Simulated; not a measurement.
# SiO2 (P3_221): Cl_O, q = 0, part 2 of 2

How does the lattice of SiO2 (P3_221) respond to Cl_O at charge 0, and which states lie at the filling edge? The model is a cell of 432 host atoms with 1 O taken out and 1 Cl put in.

Plane-wave PAW DFT, PBE; relaxation and single points of a defect supercell.

So far. Step 2 (The atoms on their starting sites, PBE): The largest moments in the atoms' spheres: Cl150 0.05, Si60 0.03, Si144 0.03, O47 0.01, O146 0.01, O156 0.01 μB. Step 3 (Relaxing the atoms): Among the bonds that opened: Si60–Cl150 1.63 to 2.70 Å.

## (4) Single point on the relaxed structure

Level of this step: plane-wave PAW DFT, PBE; single point of a supercell.

The energy is taken again at one point at (¼, ¼, ¼), on the same structure. This run also reports how far each state near the gap is spread, and the spin density at the nuclei.

The sampling is now one point at (¼, ¼, ¼).

File q0_M1.quarter/input.yaml:

```yaml
crystal:
  checkpoint: "../q0_M1.relax.run"
  host: checkpoint
basis:
  ecutwfc: 420
  xc_grid: 2
hamiltonian:
  xc: pbe
kpoints:
  mp_grid: { grid: [1, 1, 1], shift: [0.25, 0.25, 0.25] }
magnetization:
  spin_polarized: true
  initial_magnetization: 1
  spin_locking: { lock_magnetization: hard }
scf:
  occupations: { method: fixed }
  max_iter: 60
output:
  forces: true
  charged_corrections:
    epsilon: [2.45, 2.45, 2.48]
    static_epsilon: [4.56, 4.56, 4.79]
    defect_position: [0.407061, 0.52067, 0.470288]
  eigenvalues: true
  eigenstates: { localisation: true }
  efg: {}
checkpoint:
  read: "../q0_M1.relax.run"
  write: "../q0_M1.quarter.run"
  compress: false
  write_wavefunctions: false
  write_every: 100000
```

Started as:

```console
$ dft run input.yaml --threads 32 --pin off --max-ram 131891MiB --backend cuda --events-out ev --progress --plain --runs-dir out
```

Numbers of over 12 decimals in the logs are rounded to 6 here.

The program printed:

```text
[...]
crystal.checkpoint: the structure is that of <dir>, a `relax` run, at its step 18: its result, under pbe at a charge of 0 e; 432 atoms read, 0 with a starting moment; crystal.structure_sha256 for this input is
[...]
GPU FFT provider: cuFFT
GPU libraries: cuBLAS 13.8.1, cuFFT 12.4.0, cuSOLVER 12.3.2
[...]
Crystal: 432 atoms, lattice volume = 5768.046 Å³
Basis set: ecut = 420 eV, 112723 PW (Γ), exchange–correlation on 240×240×300 points (8 copies of the dense FFT grid, shifted against one another)
Bands: 1585, of which v1, the nominal top of the filled ones, is band 1153 counted from 1 (1152 counted from 0)
Symmetry: 1 space group operations
[...]
k-points: 1
[...]
SCF converged after 3 iterations
Magnetization: 1.0000 μB (1153.0000 up, 1152.0000 down)
Absolute magnetization: 1.0462 μB (∫|ρ↑−ρ↓|, with the PAW one-centre terms)
[...]
Per-site moments (μB) at R_I (Å): [(3.25187402073806e-8, 0.670399), (7.766940315978305e-8, 0.670594), (5.247362677684534e-8, 0.670696), [... 6 left out ...]
Free energy (F): -255975.310145 eV
[...]
Internal energy: -255975.310145 eV  (E = F + TS)
E sigma→0 (E₀):  -255975.310145 eV
Fermi energy:    5.533275 (↑ 5.533275, ↓ 2.050472) eV
[...]
--- Forces (eV/Å), atoms counted from 1 ---
  atom   1  Si    -0.00060777    -0.00027805     0.00048335
  atom   2  Si    -0.00065354    -0.00053017     0.00013007
  [... 4 atoms left out ...]
  [... 426 more lines of this table ...]
  max |Σ_I F_I| component: 1.96e-5 eV/Å
--- PAW observables at the nuclei: V_zz in 10²¹ V/m², potentials from the cell's mean, atoms counted from 1 ---
  [...]
--- Band table (eV) ---
[...]
```

The job ended after 38 s (1 × NVIDIA GB200 with 32 threads of Arm Neoverse V2, shared host; peak memory 7.9 GiB).

Under PBE at one point at (¼, ¼, ¼) the largest force component on this structure is 0.01 eV/Å.

States next to the filling edge at the first k-point, on the run's own zero (eigenstates.tsv). The participation number counts the atoms that a state is spread over, of 432; bands count from 0.

```csv
spin,band,energy (eV),occupation,participation,largest share on,share
down,1146,1.999,1.00,182.3,O26,0.02
down,1147,2.003,1.00,214.3,O397,0.01
down,1148,2.006,1.00,180.0,O283,0.01
down,1149,2.010,1.00,154.4,O370,0.02
down,1150,2.044,1.00,35.0,O78,0.09
down,1151,2.050,1.00,27.4,O71,0.11
down,1152,7.111,0.00,3.9,Si60,0.47
down,1153,8.003,0.00,395.6,Si60,0.01
down,1154,8.246,0.00,303.6,O119,0.01
down,1155,8.264,0.00,298.1,O263,0.01
down,1156,8.319,0.00,265.5,Si60,0.01
up,1147,2.002,1.00,211.0,O397,0.01
up,1148,2.005,1.00,183.6,O283,0.02
up,1149,2.008,1.00,175.5,O389,0.01
up,1150,2.031,1.00,47.6,O78,0.07
up,1151,2.037,1.00,40.2,O71,0.08
up,1152,5.533,1.00,3.3,Si60,0.50
up,1153,7.991,0.00,409.2,O266,0.00
up,1154,8.245,0.00,300.9,O156,0.01
up,1155,8.263,0.00,299.0,O263,0.01
up,1156,8.299,0.00,279.9,O415,0.01
up,1157,8.514,0.00,297.8,O313,0.01
```

Under PBE at one point at (¼, ¼, ¼), the highest filled state is spin up, spread over 3 of 432 atoms, and the lowest empty one, 1.58 eV above it, is spin down, spread over 4 of 432 atoms.

The largest moments in the atoms' spheres: Si60 0.11, O71 0.08, Cl150 0.07, O47 0.04, O78 0.02, Si35 0.00 μB.

Isotropic hyperfine couplings from the contact spin densities (Fermi contact term with core polarisation, no dipolar part), the largest:

```csv
atom,isotope,distance from the centre (Å),contact spin density (e/Å³),A (MHz)
Si60,29Si,1.89,9.91,-1305.6
O47,17O,2.78,1.11,-99.6
Cl150,35Cl,1.07,1.35,87.9
O78,17O,2.72,0.700,-62.8
O71,17O,3.14,0.666,-59.8
Si35,29Si,4.15,0.305,-40.1
Si57,29Si,4.29,0.203,-26.8
O185,17O,3.54,0.0649,-5.8
Si56,29Si,3.74,-0.0421,5.5
O79,17O,5.24,0.0486,-4.4
```

From the caveats of place-levels on the PBE run of this state at one point at (¼, ¼, ¼), each cut to its opening words:

- charge 0 (1 μB): flagged: stability check not made

## (5) Results

* charge: 0
* total moment: 1.00 μB, locked in the input
* energy gained in the first finished relaxation of this state as set up: 25.55 eV, from the randomly displaced start
* largest displacement from the ideal sites: 1.07 Å
* neighbours of Cl150: Si 2.05, Si 2.70, O 2.80, O 2.85, O 2.96, O 3.02 Å
* move of Cl150 off its site: 1.07 Å
* largest moment in an atom's sphere (PBE, zone centre alone, ideal sites): 0.05 μB on Cl150, 0.0 Å from the centre
* highest filled state at the first k-point: spin up, spread over 3 of 432 atoms
* lowest empty state at the first k-point: 1.58 eV above it, spin down, spread over 4 of 432 atoms
* largest moment in an atom's sphere: 0.11 μB on Si60, 1.9 Å from the centre
* largest contact hyperfine coupling: -1306 MHz (29Si, Si60)

What this shows: At charge 0 the cell relaxes by 25.55 eV from its start (a figure that depends in part on that start) in its first finished relaxation; after the last one (PBE) atoms stand up to 1.07 Å from the ideal sites; at the first k-point the highest filled state is spread over 3 of 432 atoms and the lowest empty one lies 1.58 eV above it. place-levels (PBE) holds charge 0 at 1 μB, and puts (+1/0) at 4.39 eV above the valence top, with a gap of 5.68 eV. Counted from the ideal sites, the relaxation gains 9.89 eV. Under PBE, the energy fell by 25.553 eV from the randomly displaced start; against the sites as typed, Cl150 ends farthest off, by 1.07 Å, once the mean shift is taken out. Limits: one k-point off the zone centre stands for the whole zone; PBE makes the gap too small and tends to spread out bound carriers.

[Logs are printed without paths, hosts, clocks, repeated set-up lines and the standing remarks that a program may print on its own settings, such as how far it seeks lower states.]

[Hosts, paths, dates, database ids (printed as entryN), source tags and the programs' standing remarks are cut or masked in the printed files.]

[A defect's name tells the site on which it was built; relaxed atoms can leave that site.]

[For some hosts the program warned that the k-mesh of the response run may be too coarse for force constants and the static dielectric constant; such warnings are not shown here.]
